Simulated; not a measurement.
# Electron–phonon scattering in BaSn5 (P6/mmm)

The plan: relax BaSn5 (P6/mmm), check its phonons, and, if the lattice is stable, compute its Eliashberg function and ρ(T).

Main program and level: unnamed code; DFT PBEsol, scalar-relativistic, plane waves, PAW.

**Measured values to reproduce.**

For BaSn5 (Sn-flux-grown single crystal), “Physical properties of single crystalline BaSn5” (2012, arxiv:1201.5861) gives, by relaxation heat capacity: Sommerfeld coefficient γ (electronic heat capacity coefficient, normal state in 20 kOe) 10.8 mJ/(mol K²).

Report form: the programs' logs are mostly left out.

## 1. The structure

The structure is hexagonal, space group P6/mmm (No. 191). Conventional cell: a = 5.387 Å, b = 5.387 Å, c = 7.313 Å, α = 90.00°, β = 90.00°, γ = 120.00°. Ba has 14 Sn at 3.66 to 3.79 Å nearest. Nearest to Sn lie 7 Sn at 2.98 to 3.45 Å and 3 Ba at 3.79 Å. Nearest to Sn lie 12 Sn at 3.45 Å and 2 Ba at 3.66 Å. Farther neighbours are not listed.

## 2. Relaxation

The structure is brought to rest under this functional.

The input, input.yaml:

```yaml
crystal:
  lattice:
    - [5.3873463238, 0.0, 0.0]
    - [-2.6936731619, 4.6655787754, 0.0]
    - [0.0, 0.0, 7.31305726]
  atoms:
    - { symbol: Ba, position: [0.0, 0.0, 0.5] }
    - { symbol: Sn, position: [0.66666667, 0.33333333, 0.79599496] }
    - { symbol: Sn, position: [0.0, 0.0, 0.0] }
    - { symbol: Sn, position: [0.66666667, 0.33333333, 0.20400504] }
    - { symbol: Sn, position: [0.33333333, 0.66666667, 0.20400504] }
    - { symbol: Sn, position: [0.33333333, 0.66666667, 0.79599496] }
kpoints:
  mp_grid: { grid: [6, 6, 4] }
hamiltonian:
  xc: pbesol
scf:
  occupations: { method: gaussian, width: 0.1 }
output:
  forces: true
  stress: true
  eigenvalues: true
relax:
  adjacent_minimum: "off"
  f_tol: 0.005
  max_steps: 80
  cell: { stress_tol: 0.05 }
```

Run with:

```
$ dft run input.yaml --threads 16 --pin off --max-ram 61440MiB --backend cuda --events-out ev --progress --plain --runs-dir out
```

It took 4 s on 1 × NVIDIA GB200 with 16 threads of Arm Neoverse V2, shared host; peak memory 1.2 GiB.

Step by step:

```
step  energy less that of the first step (eV)  largest force component (eV/Å)  pressure (GPa)  volume (Å³)
   1                                   0.0000                          0.0818           -1.77       183.81
   2                                  -0.0719                          0.0995            0.21       174.50
   3                                  -0.0744                          0.0197           -0.03       174.59
   4                                  -0.0746                          0.0015            0.00       174.65
   5                                  -0.0733                          0.0012           -0.01       174.65
```

The log counts 1 steps on a newly chosen plane-wave basis, not all of them marked here; energy and pressure can jump at such steps.

Forces are held to the 24 operations that the run works with; a distortion that breaks them can't arise in this run.

```
conventional cell, symmetrised  before  after  change
                         a (Å)   5.387  5.357  -0.6 %
                         b (Å)   5.387  5.357  -0.6 %
                         c (Å)   7.313  7.028  -3.9 %
              volume (Å³/atom)   30.64  29.11  -5.0 %
```

The atoms that moved most (Å, as changes of fractional coordinates times the final cell):

```
atom     dx     dy      dz  length
 Sn4  0.000  0.000   0.031   0.031
 Sn5  0.000  0.000   0.031   0.031
 Sn2  0.000  0.000  -0.031   0.031
 Sn6  0.000  0.000  -0.031   0.031
```

The relaxed structure:

```xyz
6
Lattice="5.3566 0.0000 0.0000 -2.6783 4.6389 0.0000 0.0000 0.0000 7.0284" Properties=species:S:1:pos:R:3 pbc="T T T"
Ba    0.0000    0.0000    3.5142
Sn    2.6783    1.5463    5.5636
Sn    0.0000    0.0000    0.0000
Sn    2.6783    1.5463    1.4648
Sn    0.0000    3.0926    1.4648
Sn    0.0000    3.0926    5.5636
```

Numbers from this step:

| Item | Value |
| --- | --- |
| pressure | -0.006122 GPa |
| volume per atom | 29.11 Å³ |
| metallic on mesh | yes |
| gap on the k-mesh | 0 eV |

The largest force is now 0.0012 eV/Å and the largest stress component 0.017 GPa.

## 3. Relaxing tightly for phonons

Residual forces and stress shift phonon frequencies, so the cell is relaxed again, with tight thresholds and the mesh and smearing of this input.

The input, input.yaml:

```yaml
crystal:
  lattice:
    - [5.3565737155, 0.0, 0.0]
    - [-2.6782868578, 4.6389289149, 0.0]
    - [0.0, 0.0, 7.0283642613]
  atoms:
    - { symbol: Ba, position: [0.0, 0.0, 0.5] }
    - { symbol: Sn, position: [0.6666666667, 0.3333333333, 0.7915938716] }
    - { symbol: Sn, position: [0.0, 0.0, 0.0] }
    - { symbol: Sn, position: [0.6666666667, 0.3333333333, 0.2084061284] }
    - { symbol: Sn, position: [0.3333333333, 0.6666666667, 0.2084061284] }
    - { symbol: Sn, position: [0.3333333333, 0.6666666667, 0.7915938716] }
kpoints:
  mp_grid: { grid: [6, 6, 4] }
hamiltonian:
  xc: pbesol
scf:
  occupations: { method: methfessel_paxton, width: 0.2 }
output:
  forces: true
  stress: true
  eigenvalues: true
relax:
  adjacent_minimum: "off"
  f_tol: 0.001
  max_steps: 60
  cell: { stress_tol: 0.01 }
```

The job ended after 3.4 s (1 × NVIDIA GB200 with 16 threads; peak memory 1.1 GiB).

Little changed from the start: no atom moved by 0.005 Å and no cell edge by 0.1 %.

Numbers from this step:

```
pressure        : -5.19e-6 GPa
volume per atom : 29.10 Å³
```

The largest force is now 1.2e-5 eV/Å and the largest stress component 1.4e-4 GPa, small enough for phonons.

## 4. Electron–phonon run: q 3×3×1, k 6×6×4, scattering 8×8×8

Phonons, couplings and the Boltzmann equation in one run.

The input, input.yaml:

```yaml
crystal:
  lattice:
    - [5.3562471968, 0.0, 0.0]
    - [-2.6781235984, 4.6386461414, 0.0]
    - [0.0, 0.0, 7.028100234]
  atoms:
    - { symbol: Ba, position: [0.0, 0.0, 0.5] }
    - { symbol: Sn, position: [0.6666666667, 0.3333333333, 0.7916892493] }
    - { symbol: Sn, position: [0.0, 0.0, 0.0] }
    - { symbol: Sn, position: [0.6666666667, 0.3333333333, 0.2083107507] }
    - { symbol: Sn, position: [0.3333333333, 0.6666666667, 0.2083107507] }
    - { symbol: Sn, position: [0.3333333333, 0.6666666667, 0.7916892493] }
kpoints:
  mp_grid: { grid: [6, 6, 4] }
hamiltonian:
  xc: pbesol
scf:
  occupations: { method: methfessel_paxton, width: 0.2 }
output:
  eigenvalues: true
phonons:
  method: dfpt
  qmesh: [3, 3, 1]
  temperatures: { t_max: 1000, t_step: 50 }
  qpath:
    path:
      - [[0.0, 0.0, 0.0], [0.5, 0.0, 0.0], [0.33333333, 0.33333333, 0.0], [0.0, 0.0, 0.0], [0.0, 0.0, 0.5], [0.5, 0.0, 0.5], [0.33333333, 0.33333333, 0.5], [0.0, 0.0, 0.5]]
      - [[0.5, 0.0, 0.5], [0.5, 0.0, 0.0]]
    npoints: 6
  electrical_resistivity:
    mesh: [8, 8, 8]
    temperatures: [20.0, 50.0, 80.0, 100.0, 150.0, 200.0, 273.0, 300.0, 400.0, 500.0, 600.0, 800.0]
  superconductivity: { mesh: [8, 8, 8] }
```

Run time: 20 s. Hardware: 1 × NVIDIA GB200 with 16 threads; peak memory 3.2 GiB; 2.4 min of CPU time.

This step gave:

```yaml
zero_point_energy: 0.08795 eV/cell
share_of_imaginary_modes_in_the_plain_interpolation_between_solved_wavevectors: 0
highest_frequency_solved_or_plainly_interpolated: 136.8 cm⁻¹
mean_sound_speed: 1.359 km/s
debye_temperature_elastic: 132 K
debye_temperature_second_moment: 160 K
resistivity_at_300_k: 34.64 μΩ cm, mean of the axes
coupling_constant_lambda: 1.06
density_of_states_at_the_fermi_level: 1.505 states/eV a spin and cell
log_mean_phonon_energy_omega_log: 6.272 meV
transport_coupling_constant_lambda_tr: 1.028, 1.028, 0.9701 (xx, yy, zz)
drude_plasma_energy: 7.794, 7.794, 4.218 eV (xx, yy, zz)
resistivity_times_mean_free_path: 8.796, 8.796, 23.44 × 10⁻¹⁶ Ω m² (xx, yy, zz)
second_moment_phonon_energy_omega: 8.19 meV
```

The Eliashberg function α²F has structure finer than the step of the table below, so its rows give means over 0.5 meV, whole bins alone (the curve runs from 0.066 to 16.9 meV). Peaks (meV: height): α²F 3.91: 0.402, 5.37: 0.772, 7.88: 0.848, 14.38: 0.464, 14.91: 0.375, 16.50: 1.12, 16.76: 0.569; α²F tr 5.37: 0.836, 7.88: 0.803, 8.28: 0.412, 14.38: 0.467, 14.91: 0.388, 16.50: 1.01, 16.76: 0.552.

Table of Eliashberg function α²F by phonon energy; means over each step:

```
phonon energy (meV)      α²F   α²F tr
                0.5   1.8e-4   6.6e-5
                1.0  0.00278  0.00111
                1.5   0.0112  0.00532
                2.0   0.0191   0.0112
                2.5   0.0342   0.0251
                3.0    0.162    0.147
                3.5    0.246    0.234
                4.0    0.326    0.303
                4.5    0.391    0.357
                5.0    0.532    0.538
                5.5    0.654    0.694
                6.0    0.252    0.244
                6.5    0.119    0.113
                7.0    0.231    0.234
                7.5    0.302    0.278
                8.0    0.514    0.474
                8.5    0.345    0.326
                9.0    0.257    0.242
                9.5    0.174    0.157
               10.0    0.126    0.121
               10.5    0.108    0.106
               11.0   0.0796   0.0793
               11.5    0.137    0.155
               12.0    0.178    0.183
               12.5    0.285    0.277
               13.0    0.213    0.220
               13.5    0.185    0.182
               14.0    0.231    0.220
               14.5    0.268    0.255
               15.0    0.306    0.292
               15.5    0.107   0.0978
               16.0   0.0583   0.0522
               16.5    0.674    0.585
```

Resistivity, by row:

```
T (K)  ρ_xx (μΩ cm)    ρ_yy   ρ_zz  ρ by Ziman's lowest order, mean  ρ by relaxation times, mean  within 2 % of the coarser mesh
   20        0.4297  0.4297  1.438                           0.9254                       0.7965                              no
   50           2.5     2.5  8.522                            4.784                        4.638                              no
   80         4.688   4.688  15.94                            8.767                        8.672                              no
  100         6.099   6.099  20.73                            11.33                        11.28                              no
  150         9.517   9.517  32.16                            17.54                        17.52                              no
  200         12.88   12.88  43.18                            23.61                         23.6                              no
  273         17.78   17.78  58.96                            32.36                        32.35                              no
  300         19.59   19.59  64.75                            35.59                        35.57                              no
  400         26.33   26.33  86.04                            47.52                        47.47                              no
  500         33.12   33.12  107.2                            59.45                        59.35                              no
  600         39.98   39.98  128.2                            71.41                        71.25                              no
  800         53.94   53.94  170.4                            95.51                        95.18                              no
```

By its own test the run is not converged in the mesh. λ = 1.06 and 34.6 μΩ cm at 300 K. The run's own test puts 51 % between its two finest meshes on the component of the resistivity at 300 K that moves most, so it is not converged. By the run's own test λ moves by 19 % between its two finest scattering meshes.

[end of part 1 of 3]

[Logs are printed without paths, hosts, clocks, repeated set-up lines and the standing remarks that a program may print on its own settings, such as how far it seeks lower states.]

[Hosts, paths, dates, database ids (printed as entryN), source tags and the programs' standing remarks are cut or masked in the printed files.]
